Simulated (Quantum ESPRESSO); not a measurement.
# The (100) face of wurtzite ZnO (12-atom slab): surface electronic structure

How far below the vacuum do the levels of the (100) face of wurtzite ZnO (12-atom slab) lie, and where along the normal do they sit?

From the literature, measured:
- Work function, pristine mixed-terminated surface: 4.5 eV (laser photoelectron spectroscopy, secondary electron cutoff; hydrothermal single crystal, sputtered and annealed in UHV; Freshly annealed surface; illumination lowers the work function by a few 10 meV). “Local Aspects of Hydrogen-Induced Metallization of the ZnO(10\mathbf\overline10) Surface”, 2015, arxiv:1502.04869.
- Band energy, valence band maximum against Fermi level, without pump: -3.2 eV (photoelectron spectroscopy; n-type single crystal, Ar sputtered and annealed in ultrahigh vacuum; 100 K; referenced to the Fermi level of an n-doped sample, so it depends on doping and surface band bending; not the band gap). “Ultrafast generation and decay of a surface metal”, 2021, pmc:7881126.

Main program and level: Quantum ESPRESSO 7.5; DFT, PBEsol, plane waves, ultrasoft GBRV pseudopotentials, scalar-relativistic.

## (1) The structure

The cell holds 12 atoms: 6 O and 6 Zn. Its edges and angles: a = 3.249 Å, b = 5.206 Å, c = 20.566 Å, α = 90.0°, β = 90.0°, γ = 90.0°. It derives from ZnO. How the cell was made: stoichiometric; both faces alike; atoms in the cell: 12. Regions: L1, 2 atoms (1 Zn and 1 O); L2, 2 atoms (1 O and 1 Zn); L3, 2 atoms (1 O and 1 Zn); mid, 2 atoms (1 Zn and 1 O); rest, 4 atoms (2 O and 2 Zn). Vacuum lies along c.

## (2) Relaxing the atoms

Levels and vacuum steps follow bond lengths, so the atoms are relaxed first. 4 atoms are held to stand for the bulk.

File relax.in:

```
&control
  calculation = 'relax'
  prefix = 'pes'
  outdir = './tmp'
  pseudo_dir = './pp'
  tprnfor = .true.
  nstep = 45
  forc_conv_thr = 0.00117
/
&system
  ibrav = 0
  nat = 12
  ntyp = 2
  ecutwfc = 40.0
  ecutrho = 200.0
  occupations = 'smearing'
  nbnd = 89
  smearing = 'fd'
  degauss = 0.00147
/
&electrons
  conv_thr = 7.2e-08
  mixing_beta = 0.3
  electron_maxstep = 120
  mixing_mode = 'local-TF'
/
&ions
/
ATOMIC_SPECIES
O 15.9990 o_pbesol_v1.2.uspp.F.UPF
Zn 65.3800 zn_pbesol_v1.uspp.F.UPF
CELL_PARAMETERS angstrom
 3.249308000 0.000000000 0.000000000
 0.000000000 5.205709000 0.000000000
 0.000000000 0.000000000 20.565960970
ATOMIC_POSITIONS crystal
O 0.250000000 0.620990000 0.659631757
Zn 0.250000000 0.000000000 0.659631757
Zn 0.750000000 0.500000000 0.614022684
O 0.750000000 0.120990000 0.614022684
O 0.750000000 0.620990000 0.522804537 0 0 0
Zn 0.750000000 0.000000000 0.522804537 0 0 0
Zn 0.250000000 0.500000000 0.477195463 0 0 0
O 0.250000000 0.120990000 0.477195463 0 0 0
O 0.250000000 0.620990000 0.385977316
Zn 0.250000000 0.000000000 0.385977316
Zn 0.750000000 0.500000000 0.340368243
O 0.750000000 0.120990000 0.340368243
K_POINTS automatic
6 4 1 0 0 0
```

Run with:

```sh
$ OMP_NUM_THREADS=1 mpirun -n 4 pw.x -nk 2 -in relax.in > relax.out
```

Log:

```text
Program PWSCF v.7.5 starts

     This program is part of the open-source Quantum ESPRESSO suite
     for quantum simulation of materials; please cite
         "P. Giannozzi et al., J. Phys.:Condens. Matter 21 395502 (2009);
         "P. Giannozzi et al., J. Phys.:Condens. Matter 29 465901 (2017);
         "P. Giannozzi et al., J. Chem. Phys. 152 154105 (2020);
          URL
     in publications or presentations arising from this work. More details at

     Parallel version (MPI & OpenMP), running on       4 processor cores
     Number of MPI processes:                 4
     Threads/MPI process:                     1

     MPI processes distributed on     1 nodes
     110917 MiB available memory on the printing compute node when the environment starts

     Current dimensions of program PWSCF are:
     Max number of different atomic species (ntypx) = 10
     Max number of k-points (npk) =  40000
     Max angular momentum in pseudopotentials (lmaxx) =  4
     Message from routine setup:
     using ibrav=0 with symmetry is DISCOURAGED, use correct ibrav instead

     K-points division:     npool     =       2
     R & G space division:  proc/nbgrp/npool/nimage =       2
     Subspace diagonalization in iterative solution of the eigenvalue problem:
     a serial algorithm will be used

     Parallelization info
     --------------------
     sticks:   dense  smooth     PW     G-vecs:    dense   smooth      PW
     Min         479     387    113                56067    40173    6598
     Max         480     388    116                56078    40178    6599
     Sum         959     775    229               112145    80351   13197

     Using Slab Decomposition

     bravais-lattice index     =            0
     lattice parameter (alat)  =       6.1403  a.u.
     unit-cell volume          =    2347.5582 (a.u.)^3
     number of atoms/cell      =           12
     number of atomic types    =            2
     number of electrons       =       156.00
     number of Kohn-Sham states=           89
     kinetic-energy cutoff     =      40.0000  Ry
     charge density cutoff     =     200.0000  Ry
     scf convergence threshold =      7.2E-08
     mixing beta               =       0.3000
     number of iterations used =            8  local-TF  mixing
     energy convergence thresh.=      1.0E-04
     force convergence thresh. =      1.2E-03
     Exchange-correlation= SLA  PW   PSX  PSC
                           (   1   4  10   8   0   0   0)
     nstep                     =           45

     celldm(1)=   6.140302  celldm(2)=   0.000000  celldm(3)=   0.000000
     celldm(4)=   0.000000  celldm(5)=   0.000000  celldm(6)=   0.000000

     crystal axes: (cart. coord. in units of alat)
               a(1) = (   1.000000   0.000000   0.000000 )
               a(2) = (   0.000000   1.602098   0.000000 )
               a(3) = (   0.000000   0.000000   6.329336 )

     reciprocal axes: (cart. coord. in units 2 pi/alat)
               b(1) = (  1.000000  0.000000  0.000000 )
               b(2) = (  0.000000  0.624182  0.000000 )
               b(3) = (  0.000000  0.000000  0.157994 )

     PseudoPot. # 1 for O  read from file:
     ./pp/o_pbesol_v1.2.uspp.F.UPF
     Pseudo is Ultrasoft + core correction, Zval =  6.0
     Generated by new atomic code, or converted to UPF format
     Using radial grid of  737 points,  5 beta functions with:
                l(1) =   0
                l(2) =   0
                l(3) =   1
                l(4) =   1
                l(5) =   2
     Q(r) pseudized with  8 coefficients,  rinner =    0.900   0.900   0.900
                                                       0.900   0.900

     PseudoPot. # 2 for Zn read from file:
     ./pp/zn_pbesol_v1.uspp.F.UPF
     Pseudo is Ultrasoft, Zval = 20.0
     Generated by new atomic code, or converted to UPF format
     Using radial grid of  943 points,  6 beta functions with:
                l(1) =   0
                l(2) =   0
                l(3) =   1
                l(4) =   1
                l(5) =   2
                l(6) =   2
     Q(r) pseudized with  8 coefficients,  rinner =    1.100   1.100   1.100
                                                       1.100   1.100

     atomic species   valence    mass     pseudopotential
     O                 6.00    15.99900     O ( 1.00)
     Zn               20.00    65.38000     Zn( 1.00)

      4 Sym. Ops. (no inversion) found ( 3 have fractional translation)

   Cartesian axes

     site n.     atom                  positions (alat units)
         1        O      tau(   1) = (   0.2500000   0.9948867   4.1750308  )
         2        Zn     tau(   2) = (   0.2500000   0.0000000   4.1750308  )
         3        Zn     tau(   3) = (   0.7500000   0.8010489   3.8863557  )
         4        O      tau(   4) = (   0.7500000   0.1938378   3.8863557  )
         5        O      tau(   5) = (   0.7500000   0.9948867   3.3090054  )
         6        Zn     tau(   6) = (   0.7500000   0.0000000   3.3090054  )
         7        Zn     tau(   7) = (   0.2500000   0.8010489   3.0203303  )
         8        O      tau(   8) = (   0.2500000   0.1938378   3.0203303  )
         9        O      tau(   9) = (   0.2500000   0.9948867   2.4429800  )
        10        Zn     tau(  10) = (   0.2500000   0.0000000   2.4429800  )
        11        Zn     tau(  11) = (   0.7500000   0.8010489   2.1543049  )
        12        O      tau(  12) = (   0.7500000   0.1938378   2.1543049  )

     number of k points=    12  Fermi-Dirac smearing, width (Ry)=  0.0015
                       cart. coord. in units 2pi/alat
        k(    1) = (   0.0000000   0.0000000   0.0000000), wk =   0.0833333
        k(    2) = (   0.0000000   0.1560454   0.0000000), wk =   0.1666667
        k(    3) = (   0.0000000  -0.3120908   0.0000000), wk =   0.0833333
        k(    4) = (   0.1666667   0.0000000   0.0000000), wk =   0.1666667
        k(    5) = (   0.1666667   0.1560454   0.0000000), wk =   0.3333333
        k(    6) = (   0.1666667  -0.3120908   0.0000000), wk =   0.1666667
        k(    7) = (   0.3333333   0.0000000   0.0000000), wk =   0.1666667
        k(    8) = (   0.3333333   0.1560454   0.0000000), wk =   0.3333333
        k(    9) = (   0.3333333  -0.3120908   0.0000000), wk =   0.1666667
        k(   10) = (  -0.5000000   0.0000000   0.0000000), wk =   0.0833333
        k(   11) = (  -0.5000000   0.1560454   0.0000000), wk =   0.1666667
        k(   12) = (  -0.5000000  -0.3120908   0.0000000), wk =   0.0833333

     Dense  grid:   112145 G-vectors     FFT dimensions: (  30,  48, 180)

[...]
the Fermi energy is     0.7329 ev

!    total energy              =   -2961.06037222 Ry
[...]
smearing contrib. (-TS)   =      -0.00000000 Ry
     internal energy E=F+TS    =   -2961.06037222 Ry

     The total energy is F=E-TS. E is the sum of the following terms:
     one-electron contribution =  -14844.77405148 Ry
     hartree contribution      =    7436.13122324 Ry
     xc contribution           =    -294.04595197 Ry
     ewald contribution        =    4741.62840799 Ry

     convergence has been achieved in   9 iterations

[...]
Forces acting on atoms (cartesian axes, Ry/au):

[...]
atom    5 type  1   force =     0.00000000   -0.00116538   -0.00298942
     atom    6 type  2   force =     0.00000000    0.00326791   -0.01881476
     atom    7 type  2   force =     0.00000000    0.00326791    0.01881476
     atom    8 type  1   force =     0.00000000   -0.00116538    0.00298942
     atom    9 type  1   force =     0.00000000    0.00018335   -0.00035176
     atom   10 type  2   force =     0.00000000   -0.00088391    0.00139291
     atom   11 type  2   force =     0.00000000    0.00023148    0.00039239
     atom   12 type  1   force =     0.00000000   -0.00163344    0.00120803

     Total force =     0.003798     Total SCF correction =     0.000083
     Energy error            =      2.4E-05 Ry
     Gradient error          =      1.6E-03 Ry/Bohr

     number of scf cycles    =  14
     number of bfgs steps    =  13

     energy             old  =   -2961.0603485141 Ry
     energy             new  =   -2961.0603722231 Ry

     CASE: energy            _new < energy            _old

     new trust radius        =       0.0061170620 bohr
     new conv_thr            =       0.0000000007 Ry

ATOMIC_POSITIONS (crystal)
O                0.2500000000        0.6220363343        0.6591241123
Zn               0.2500000000       -0.0283272057        0.6438868294
Zn               0.7500000000        0.5097628938        0.6187873934
O                0.7500000000        0.1294286173        0.6151664235
O                0.7500000000        0.6209900000        0.5228045370    0   0   0
Zn               0.7500000000        0.0000000000        0.5228045370    0   0   0
Zn               0.2500000000        0.5000000000        0.4771954630    0   0   0
O                0.2500000000        0.1209900000        0.4771954630    0   0   0
O                0.2500000000        0.6294286173        0.3848335765
Zn               0.2500000000        0.0097628938        0.3812126066
Zn               0.7500000000        0.4716727943        0.3561131706
O                0.7500000000        0.1220363343        0.3408758877

     XML data file
     NEW-OLD atomic charge density approx. for the potential

     Check: negative core charge=   -0.000001

[...]
per-process dynamical memory:   118.4 Mb

     Self-consistent Calculation

[...]
Threshold (ethr) on eigenvalues was too large:
     Diagonalizing with lowered threshold

[...]
total energy              =   -2961.06040141 Ry
     estimated scf accuracy    <       0.00000834 Ry

     iteration #  2     ecut=    40.00 Ry     beta= 0.30
     Davidson diagonalization with overlap
     ethr =  5.35E-09,  avg # of iterations =  1.0

     negative rho (up, down):  1.462E-03 0.000E+00

     total cpu time spent up to now is     1245.6 secs

     total energy              =   -2961.06039943 Ry
     estimated scf accuracy    <       0.00000498 Ry

     iteration #  3     ecut=    40.00 Ry     beta= 0.30
     Davidson diagonalization with overlap
     ethr =  3.19E-09,  avg # of iterations =  2.0

     negative rho (up, down):  1.461E-03 0.000E+00

     total cpu time spent up to now is     1252.5 secs

     total energy              =   -2961.06039977 Ry
     estimated scf accuracy    <       0.00000055 Ry

     iteration #  4     ecut=    40.00 Ry     beta= 0.30
     Davidson diagonalization with overlap
     ethr =  3.53E-10,  avg # of iterations =  2.0

     negative rho (up, down):  1.459E-03 0.000E+00

     total cpu time spent up to now is     1259.5 secs

     total energy              =   -2961.06039982 Ry
     estimated scf accuracy    <       0.00000010 Ry

     iteration #  5     ecut=    40.00 Ry     beta= 0.30
     Davidson diagonalization with overlap
     ethr =  6.69E-11,  avg # of iterations =  2.0

     negative rho (up, down):  1.457E-03 0.000E+00

     total cpu time spent up to now is     1267.6 secs

     total energy              =   -2961.06039983 Ry
     estimated scf accuracy    <       0.00000005 Ry

     iteration #  6     ecut=    40.00 Ry     beta= 0.30
     Davidson diagonalization with overlap
     ethr =  3.46E-11,  avg # of iterations =  2.0

     negative rho (up, down):  1.458E-03 0.000E+00

     total cpu time spent up to now is     1274.8 secs

     total energy              =   -2961.06039983 Ry
     estimated scf accuracy    <       0.00000001 Ry

     iteration #  7     ecut=    40.00 Ry     beta= 0.30
     Davidson diagonalization with overlap
     ethr =  9.60E-12,  avg # of iterations =  2.0

     negative rho (up, down):  1.459E-03 0.000E+00

     total cpu time spent up to now is     1281.8 secs

     total energy              =   -2961.06039983 Ry
     estimated scf accuracy    <       0.00000001 Ry

     iteration #  8     ecut=    40.00 Ry     beta= 0.30
     Davidson diagonalization with overlap
     ethr =  6.71E-12,  avg # of iterations =  2.0

     negative rho (up, down):  1.461E-03 0.000E+00

     total cpu time spent up to now is     1288.9 secs

     total energy              =   -2961.06039982 Ry
     estimated scf accuracy    <          3.6E-09 Ry

     iteration #  9     ecut=    40.00 Ry     beta= 0.30
     Davidson diagonalization with overlap
     ethr =  2.29E-12,  avg # of iterations =  2.0

     negative rho (up, down):  1.460E-03 0.000E+00

     total cpu time spent up to now is     1296.5 secs

     End of self-consistent calculation

          k = 0.0000 0.0000 0.0000 ( 10041 PWs)   bands (ev):

  -123.7329-123.7329-123.2105-123.2104-122.7335-122.7335 -78.2362 -78.2362
[...]
7.5917

          k = 0.0000 0.1560 0.0000 ( 10012 PWs)   bands (ev):

  -123.7329-123.7329-123.2105-123.2104-122.7335-122.7335 -78.2362 -78.2362
[...]
7.5414

          k = 0.0000-0.3121 0.0000 ( 10048 PWs)   bands (ev):

  -123.7329-123.7329-123.2105-123.2105-122.7335-122.7335 -78.2362 -78.2362
[...]
7.5816

          k = 0.1667 0.0000 0.0000 ( 10019 PWs)   bands (ev):

  -123.7329-123.7329-123.2105-123.2104-122.7335-122.7334 -78.2362 -78.2362
[...]
8.0944

          k = 0.1667 0.1560 0.0000 ( 10010 PWs)   bands (ev):

  -123.7329-123.7329-123.2105-123.2104-122.7335-122.7335 -78.2362 -78.2362
[...]
7.7945

          k = 0.1667-0.3121 0.0000 ( 10016 PWs)   bands (ev):

  -123.7329-123.7329-123.2105-123.2105-122.7335-122.7335 -78.2362 -78.2362
[...]
7.9674

          k = 0.3333 0.0000 0.0000 (  9994 PWs)   bands (ev):

  -123.7329-123.7329-123.2105-123.2104-122.7334-122.7334 -78.2361 -78.2361
[...]
-1.2446  -1.1589  -0.9615  -0.7492  -0.5276  -0.4501   3.8544   4.2323
     4.8271   6.0788   7.0568   7.0817   7.1887   7.5940   7.8359   7.9121
     8.1734

          k = 0.3333 0.1560 0.0000 ( 10056 PWs)   bands (ev):

  -123.7329-123.7329-123.2105-123.2104-122.7334-122.7334 -78.2361 -78.2361
   -78.0152 -78.0152 -77.9963 -77.9963 -77.5777 -77.5776 -77.5652 -77.5650
   -77.5543 -77.5536 -77.1263 -77.1263 -77.0843 -77.0843 -77.0611 -77.0611
   -17.7447 -17.7123 -17.0885 -16.9383 -16.5440 -16.5409  -6.3691  -6.3600
    -6.1195  -6.1014  -5.8302  -5.7067  -5.6974  -5.6191  -5.5256  -5.4867
    -5.4258  -5.3664  -5.3231  -5.2423  -5.1715  -5.1309  -5.0007  -4.9651
    -4.7819  -4.7815  -4.6826  -4.6678  -4.4895  -4.4849  -4.3005  -4.2960
    -4.2266  -4.1461  -4.11
```

Run time: 27 min. Hardware: 4 MPI ranks of Intel Xeon at 2.70GHz, shared host; 1.8 h of CPU time.

The steps of the relaxation:

| step | energy less that of the first step (eV) | largest force (eV/Å) |
| --- | --- | --- |
| 1 | 0.0000 | 1.8742 |
| 2 | -0.2254 | 1.5294 |
| 3 | -0.4046 | 1.1532 |
| 4 | -0.5616 | 0.7292 |
| 5 | -0.6362 | 0.5910 |
| 6 | -0.6708 | 0.3613 |
| 7 | -0.6924 | 0.3534 |
| 8 | -0.7044 | 0.3340 |
| 9 | -0.7171 | 0.3287 |
| 10 | -0.7291 | 0.4475 |
| 11 | -0.7326 | 0.4865 |
| 12 | -0.7341 | 0.4920 |
| 13 | -0.7345 | 0.4893 |
| 14 | -0.7348 | 0.4910 |
| 15 | -0.7352 | 0.4940 |
| 16 | -0.7356 | 0.4945 |
| 17 | -0.7360 | 0.4925 |
| 18 | -0.7363 | 0.4904 |
| 19 | -0.7365 | 0.4883 |

The atoms that moved most (Å):

| atom | dx | dy | dz | length |
| --- | --- | --- | --- | --- |
| Zn2 | 0.000 | -0.155 | -0.328 | 0.363 |
| Zn11 | 0.000 | -0.155 | 0.328 | 0.363 |
| Zn10 | 0.000 | 0.043 | -0.084 | 0.094 |
| Zn3 | 0.000 | 0.043 | 0.084 | 0.094 |
| O9 | 0.000 | 0.039 | -0.023 | 0.046 |
| O4 | 0.000 | 0.039 | 0.023 | 0.046 |
| O1 | 0.000 | -0.004 | -0.026 | 0.026 |
| O12 | 0.000 | -0.004 | 0.026 | 0.026 |

A gap read on the k-mesh alone can miss the band edges.

This step gave:

| Quantity | Value |
| --- | --- |
| free energy | -40287.2804 eV |
| Fermi energy | 0.7807 eV |
| gap on the k-mesh | 1.001 eV |

The relaxation ends 61 meV an atom lower, with a reported largest force of 0.49 eV/Å.

(Part 1 of 5 ends here.)

[Logs are printed without paths, hosts, clocks, repeated set-up lines and the standing remarks that a program may print on its own settings, such as how far it seeks lower states.]

[Hosts, paths, dates, database ids (printed as entryN), source tags and the programs' standing remarks are cut or masked in the printed files.]

[Maps of the electrostatic potential energy from the unnamed code leave out the sawtooth potential of an applied field or a dipole correction, so their vacuum need not be flat; work functions include it.]
